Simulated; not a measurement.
# SrCoO3: parallel and opposed starts, part 2 of 2

Aim: find out whether SrCoO3 carries moments, and which collinear order costs least.

Plane-wave spin-polarised DFT; first run at PBEsol with U = 3.5 eV on Co d; each input names its own settings.

So far, largest site moment (μB): step 2 (start 1: ferro +) 2.15.

### 3. Start 2: antiferro q=(1/2,1/2,1/2) +−

Level of this step: PBEsol with U = 3.5 eV on Co d; plane-wave spin-polarised DFT, collinear, default PAW files, self-consistent single point.

Wavevectors q are in fractions of the reciprocal vectors of the first cell as typed.

Now an order with opposed moments, at the same cutoff and smearing.

The shells start from the occupation matrices of the lowest run so far, in the hope that the orders share one orbital state.

The cell is doubled to 10 atoms to hold this order.

File input.yaml:

```yaml
crystal:
  lattice:
    - [7.6578, 0.0, 0.0]
    - [3.8289, 3.8289, 0.0]
    - [3.8289, 0.0, 3.8289]
  atoms:
    - { symbol: Sr, position: [0.0, 0.0, 0.0] }
    - { symbol: Sr, position: [0.5, 0.0, 0.0] }
    - { symbol: Co, position: [0.75, 0.5, 0.5], spin: 3.0 }
    - { symbol: Co, position: [0.25, 0.5, 0.5], spin: -3.0 }
    - { symbol: O, position: [0.0, 0.5, 0.0] }
    - { symbol: O, position: [0.5, 0.5, 0.0] }
    - { symbol: O, position: [0.5, 0.5, 0.5] }
    - { symbol: O, position: [0.0, 0.5, 0.5] }
    - { symbol: O, position: [0.0, 0.0, 0.5] }
    - { symbol: O, position: [0.5, 0.0, 0.5] }
magnetization:
  spin_polarized: true
kpoints:
  mp_grid: { grid: [4, 8, 8] }
hamiltonian:
  xc: pbesol
  hubbard:
    occupation_matrices:
      a1_more:
        matrix:
          - [0.8427, 0.0022, 0.0, -0.0045, 0.0]
          - [0.0022, 0.9979, 0.0, 0.0037, 0.0]
          - [0.0, 0.0, 0.9979, 0.0, 0.0001]
          - [-0.0045, 0.0037, 0.0, 0.8375, 0.0]
          - [0.0, 0.0, 0.0001, 0.0, 0.9979]
      a1_less:
        matrix:
          - [0.3482, 0.0496, 0.0, 0.0051, 0.0]
          - [0.0496, 0.5586, -0.0001, 0.0858, -0.0001]
          - [0.0, -0.0001, 0.6235, 0.0, -0.3437]
          - [0.0051, 0.0858, 0.0, 0.3541, 0.0]
          - [0.0, -0.0001, -0.3437, 0.0, 0.6235]
    sites:
      - { site: 2, l: d, u_eff: 3.5, starting_ns: [{ spin: up, occupation_matrix: a1_more }, { spin: down, occupation_matrix: a1_less }] }
      - { site: 3, l: d, u_eff: 3.5, starting_ns: [{ spin: up, occupation_matrix: a1_less }, { spin: down, occupation_matrix: a1_more }] }
    projectors: ortho-atomic
scf:
  occupations: { method: fermi_dirac, width: 0.1 }
  lower_state_search: "off"
checkpoint:
  write: ground.run
  compress: false
  write_wavefunctions: false
  write_every: 100000
```

Launch:

```
$ dft run input.yaml --threads 4 --pin off --max-ram 8192MiB --backend cpu --events-out ev --progress --plain --runs-dir out
```

Numbers of over 12 decimals in the logs are rounded to 6 here.

Log:

```text
Warning: crystal.symmetry: narrowed to the stabiliser of the occupation matrices — unitary ops 48 → 2, anti-unitary 48 → 2; lowered by the specified shells (site 2, l: d), (site 3, l: d); largest admitted image defect 4.4e-16, smallest excluded 9.6e-5 — at a rounding scale rather than a splitting's, so precision (not physics) most likely lowered the group: (i) a fixed point transcribed at too few decimals — re-emit the block at full precision (to 7 decimals or more, rounded to nearest) from a symmetrised source (a converged report's `n_mat` / `n_mat_spinor`) (of a frozen-density pass: in the run whose state it reads); [rest of the remark cut]
[...]
Crystal: 10 atoms, lattice volume = 112.267 Å³
Basis set: ecut = 420 eV, 2133 PW (Γ)
Bands: 58, of which v1, the nominal top of the filled ones, is band 45 counted from 1 (44 counted from 0)
Symmetry: 2 space group operations
k-points: 132 of 256
[...]
Starting moments: Σ|m| = 6 μB on 2 of 10 sites
[...]
SCF iter   1: F=—  HF=-20535.087193 eV  |F-HF|=—  |Δ(HF+E_count)|=         —  Δρ=1.12e-1 (↑1.12e-1 ↓1.12e-1)  dr2=3.05e1  dr2_m=4.04e0  M=0.000 μB ∫|m|=3.494 μB  β_m=0.30  ethr=3.10e-3  ⟨swp⟩=7.3  Hψ=33045  notcnv=0  defer=45
[...]
SCF iter   7: F=—  HF=-20532.632489 eV  |F-HF|=—  |Δ(HF+E_count)|=   3.37e-2  Δρ=5.09e-3 (↑5.09e-3 ↓5.09e-3)  dr2=8.43e-2  dr2_m=1.73e-3  M=0.000 μB ∫|m|=4.959 μB  β_m=0.30  ethr=1.05e-3  ⟨swp⟩=2.0  Hψ=8223  notcnv=0  defer=386
[...]
spin-set hold released at iteration 7 (site moments contracting): the magnetisation degrees of freedom join the quasi-Newton model from the next iteration; the mixer history was flushed
SCF iter   8: F=—  HF=-20532.675382 eV  |F-HF|=—  |Δ(HF+E_count)|=   4.29e-2  Δρ=5.18e-3 (↑5.18e-3 ↓5.18e-3)  dr2=5.17e-2  dr2_m=4.02e-3  M=0.000 μB ∫|m|=4.925 μB  β_m=0.37  ethr=9.36e-5  ⟨swp⟩=2.1  Hψ=12516  notcnv=0  defer=405
[...]
SCF iter  20: F=-20532.754757 eV  HF=-20532.754757 eV  |F-HF|=2.17e-8  |Δ(HF+E_count)|=   3.64e-9  Δρ=2.58e-6 (↑2.58e-6 ↓2.58e-6)  dr2=2.37e-8  dr2_m=2.48e-10  M=0.000 μB ∫|m|=5.048 μB  ethr=1.02e-10  ⟨swp⟩=1.0  Hψ=16690  notcnv=0
SCF 1 converged in 20 iterations: F = -20532.754757 eV  dr2 = 2.37e-8
[...]
SCF converged after 20 iterations
an eigenvalue changed by more than its tolerance at an iteration that met the thresholds in force, so the SCF went on 1 time: the last check found none over its tolerance
Magnetization: 0.0000 μB (45.0000 up, 45.0000 down)
Absolute magnetization: 5.0510 μB (∫|ρ↑−ρ↓|, with the PAW one-centre terms)
[...]
Per-site moments (μB) at R_I (Å): [(5.963153036008569e-18, 1.116819), (-4.823674036477281e-18, 1.116819), (2.262038, 0.789711), (-2.262038, 0.789711), (4.3448028851097834e-18, 0.789710625), (-1.1547426725259524e-18, 0.789710625), (-7.667971177852583e-17, 0.789711), (1.5019181657199106e-16, 0.789711), (1.195994384277841e-17, 0.789710625), (-2.2800786999205597e-18, 0.789710625)]
Free energy (F): -20532.754757 eV
[...]
Internal energy: -20532.568889 eV  (E = F + TS)
E sigma→0 (E₀):  -20532.661823 eV
Entropy (-TS):   -0.185868 eV (-18.587 meV/atom)
Fermi energy:    10.112221 eV
[...]
--- Specified on-site occupations, and those of the state reported ---
  electrons in the specified blocks: 14.3636 specified, 14.2686 found
  site 2 (l=d) ↓: largest change of an orbital's occupation 0.3214; electrons 2.5079 specified, 2.4166 found; spectral distance 0.1977
  site 3 (l=d) ↑: largest change of an orbital's occupation 0.3214; electrons 2.5079 specified, 2.4166 found; spectral distance 0.1977
[...]
Occupation matrices written to <dir>
```

The job ended after 22 s (4 threads of Arm Neoverse V2, shared host; peak memory 1.5 GiB; 85 s of CPU time).

Site moment by atom:

| atom | site moment (μB) |
| --- | --- |
| Sr1 | 0.00 |
| Sr2 | 0.00 |
| Co3 | 2.26 |
| Co4 | -2.26 |
| O5 | 0.00 |
| O6 | 0.00 |
| O7 | 0.00 |
| O8 | 0.00 |
| O9 | 0.00 |
| O10 | 0.00 |

The run ends antiferromagnetic, with moments up to 2.26 μB, 39.1 meV an atom above the first run in free energy.

### 4. Start 3: antiferro q=(0,0,1/2) +−

A self-consistent run from these starting moments shows which magnetic state they lead to.

The shells start from the occupation matrices of the lowest run so far, in the hope that the orders share one orbital state.

This order needs a doubled cell of 10 atoms.

This run holds the same structure in another cell (a 7.658 → 3.829 Å, b 5.415 → 3.829 Å, c 5.415 → 7.658 Å, α 60.0 → 90.0°, β 45.0 → 90.0°, γ 45.0 → 90.0°).

input.yaml, the sections that differ from step 3:

```yaml
crystal:
  lattice:
    - [3.8289, 0.0, 0.0]
    - [0.0, 3.8289, 0.0]
    - [0.0, 0.0, 7.6578]
  atoms:
    - { symbol: Sr, position: [0.0, 0.0, 0.0] }
    - { symbol: Sr, position: [0.0, 0.0, 0.5] }
    - { symbol: Co, position: [0.5, 0.5, 0.25], spin: 3.0 }
    - { symbol: Co, position: [0.5, 0.5, 0.75], spin: -3.0 }
    - { symbol: O, position: [0.5, 0.5, 0.0] }
    - { symbol: O, position: [0.5, 0.5, 0.5] }
    - { symbol: O, position: [0.0, 0.5, 0.25] }
    - { symbol: O, position: [0.0, 0.5, 0.75] }
    - { symbol: O, position: [0.5, 0.0, 0.25] }
    - { symbol: O, position: [0.5, 0.0, 0.75] }
kpoints:
  mp_grid: { grid: [8, 8, 4] }
# magnetization, hamiltonian, scf, checkpoint: as in step 3
```

Log:

```text
[...]
Crystal: 10 atoms, lattice volume = 112.267 Å³
Basis set: ecut = 420 eV, 2153 PW (Γ)
Bands: 58, of which v1, the nominal top of the filled ones, is band 45 counted from 1 (44 counted from 0)
Symmetry: 2 space group operations
k-points: 132 of 256
[...]
Starting moments: Σ|m| = 6 μB on 2 of 10 sites
[...]
Free energy (F): -20533.000205 eV
[...]
Internal energy: -20532.885557 eV  (E = F + TS)
E sigma→0 (E₀):  -20532.942881 eV
Entropy (-TS):   -0.114648 eV (-11.465 meV/atom)
Fermi energy:    10.220834 eV
[...]
--- Specified on-site occupations, and those of the state reported ---
  electrons in the specified blocks: 14.3636 specified, 14.2332 found
[...]
Occupation matrices written to <dir>
[key lines of the parts left out:]
SCF converged after 32 iterations
Magnetization: 0.0000 μB (45.0000 up, 45.0000 down)
```

Run time: 33 s. Hardware: 4 threads; peak memory 1.5 GiB.

Site moment by atom:

| atom | site moment (μB) |
| --- | --- |
| Sr1 | 0.00 |
| Sr2 | 0.00 |
| Co3 | 2.32 |
| Co4 | -2.32 |
| O5 | 0.00 |
| O6 | 0.00 |
| O7 | 0.09 |
| O8 | -0.09 |
| O9 | 0.07 |
| O10 | -0.07 |

The run ends antiferromagnetic, with moments up to 2.32 μB, 14.6 meV an atom above the first run in free energy.

### 5. Order 4, typed as antiferro q=(0,1/2,1/2) +−

To compare like with like, the orbital state of the lowest run so far is carried over.

The cell is doubled to 10 atoms to hold this order.

This run holds the same structure in another cell (b 3.829 → 7.658 Å, c 7.658 → 5.415 Å, α 90.0 → 45.0°).

input.yaml, the sections that differ from step 4:

```yaml
crystal:
  lattice:
    - [3.8289, 0.0, 0.0]
    - [0.0, 7.6578, 0.0]
    - [0.0, 3.8289, 3.8289]
  atoms:
    - { symbol: Sr, position: [0.0, 0.0, 0.0] }
    - { symbol: Sr, position: [0.0, 0.5, 0.0] }
    - { symbol: Co, position: [0.5, 0.0, 0.5], spin: 3.0 }
    - { symbol: Co, position: [0.5, 0.5, 0.5], spin: -3.0 }
    - { symbol: O, position: [0.5, 0.25, 0.0] }
    - { symbol: O, position: [0.5, 0.75, 0.0] }
    - { symbol: O, position: [0.0, 0.0, 0.5] }
    - { symbol: O, position: [0.0, 0.5, 0.5] }
    - { symbol: O, position: [0.5, 0.75, 0.5] }
    - { symbol: O, position: [0.5, 0.25, 0.5] }
kpoints:
  mp_grid: { grid: [8, 4, 8] }
# magnetization, hamiltonian, scf, checkpoint: as in step 4
```

Log:

```text
[...]
Crystal: 10 atoms, lattice volume = 112.267 Å³
Basis set: ecut = 420 eV, 2137 PW (Γ)
Bands: 58, of which v1, the nominal top of the filled ones, is band 45 counted from 1 (44 counted from 0)
Symmetry: 2 space group operations
k-points: 132 of 256
[...]
Starting moments: Σ|m| = 6 μB on 2 of 10 sites
[...]
Free energy (F): -20532.893455 eV
[...]
Internal energy: -20532.746553 eV  (E = F + TS)
E sigma→0 (E₀):  -20532.820004 eV
Entropy (-TS):   -0.146901 eV (-14.690 meV/atom)
Fermi energy:    10.168458 eV
[...]
--- Specified on-site occupations, and those of the state reported ---
  electrons in the specified blocks: 14.3636 specified, 14.2374 found
[...]
Occupation matrices written to <dir>
[key lines of the parts left out:]
SCF converged after 42 iterations
Magnetization: 0.0000 μB (45.0000 up, 45.0000 down)
```

The job ended after 47 s (4 threads; peak memory 1.5 GiB).

The run ends antiferromagnetic, with moments up to 2.31 μB, 25.3 meV an atom above the first run in free energy.

### 6. Ranking

Lowest of the starts tried; no proof of the ground state. Ranking, by row:

| typed order | final state | order kept | energy over the lowest (meV an atom) | energy (meV a magnetic atom) | largest moment (μB) | net moment (μB a cell) | atoms |
| --- | --- | --- | --- | --- | --- | --- | --- |
| ferro + | ferromagnetic | yes | 0 | 0 | 2.149 | 2.721 | 5 |
| antiferro q=(0,0,1/2) +- | antiferromagnetic | yes | 14.59 | 72.97 | 2.32 | 0 | 10 |
| antiferro q=(0,1/2,1/2) +- | antiferromagnetic | yes | 25.27 | 126.3 | 2.307 | 0 | 10 |
| antiferro q=(1/2,1/2,1/2) +- | antiferromagnetic | yes | 39.14 | 195.7 | 2.262 | 0 | 10 |

### 7. Against a Heisenberg model

Couplings from a run on the lowest state (constrained moments), the nearest shells, then any above a tenth of the largest J:

| pair | distance (Å) | mean J (meV) | range within the shell (meV) |
| --- | --- | --- | --- |
| Co–Co | 3.83 | 29.2 | 6.8 |
| Co–Co | 5.41 | -1.43 | 1.3 |
| Co–Co | 6.63 | 0.0455 | 0.17 |
| Co–Co | 7.66 | 1.94 | 0.018 |
| Co–Co | 8.56 | -0.328 | 0.27 |
| Co–Co | 9.38 | 0.0878 | 0.087 |

With E = −Σ J e·e over ordered pairs, summed pair by pair out to 10.83 Å, the orders cost (meV a magnetic atom):

| typed order | self-consistent | from the couplings |
| --- | --- | --- |
| ferro + | 0.0 | 0.0 |
| antiferro q=(0,0,1/2) +- | 73.0 | 102.9 |
| antiferro q=(0,1/2,1/2) +- | 126.3 | 196.8 |
| antiferro q=(1/2,1/2,1/2) +- | 195.7 | 336.0 |

### 8. Outcome

| Item | Value |
| --- | --- |
| lowest state found | ferromagnetic (typed ferro +) |
| largest site moment in that state | 2.15 μB |
| net moment a cell in that state | 2.72 μB |
| next state | antiferromagnetic, 73.0 meV a magnetic atom higher |

**Reading.** Of the runs that finished, the ferromagnetic state from the start «ferro +» lies lowest, with moments up to 2.15 μB, 73 meV a magnetic atom below the next, an antiferromagnetic state. The couplings rank the orders as the self-consistent runs do; the largest miss is 140 meV, on an order at 196 meV.

What this leaves open: Only free energies at a smearing of 0.1 eV are compared; with states at the Fermi level the differences shift at zero width. Only 4 distinct end states were reached, which is no proof of the ground state: further patterns and wavevectors are not in the ranking. The cell is a database entry; whether it is the phase that this substance takes at low temperature was not checked, so the results belong to this structure alone. This state has no gap, for one spin at least. Whether the real crystal is a metal was not checked: correlation or a distortion that this level or cell lacks can open a gap in such compounds, and a U can create order in a metal.

[Logs and program files are shortened in this print: banners, set-up blocks, solver, clock and traceback lines can be left out without a mark of their own.]

[Logs are printed without paths, hosts, clocks, repeated set-up lines and the standing remarks that a program may print on its own settings, such as how far it seeks lower states.]

[Hosts, paths, dates, database ids (printed as entryN), source tags and the programs' standing remarks are cut or masked in the printed files.]

[Where a cell is said to come from a database of computed structures, the database is the Materials Project.]
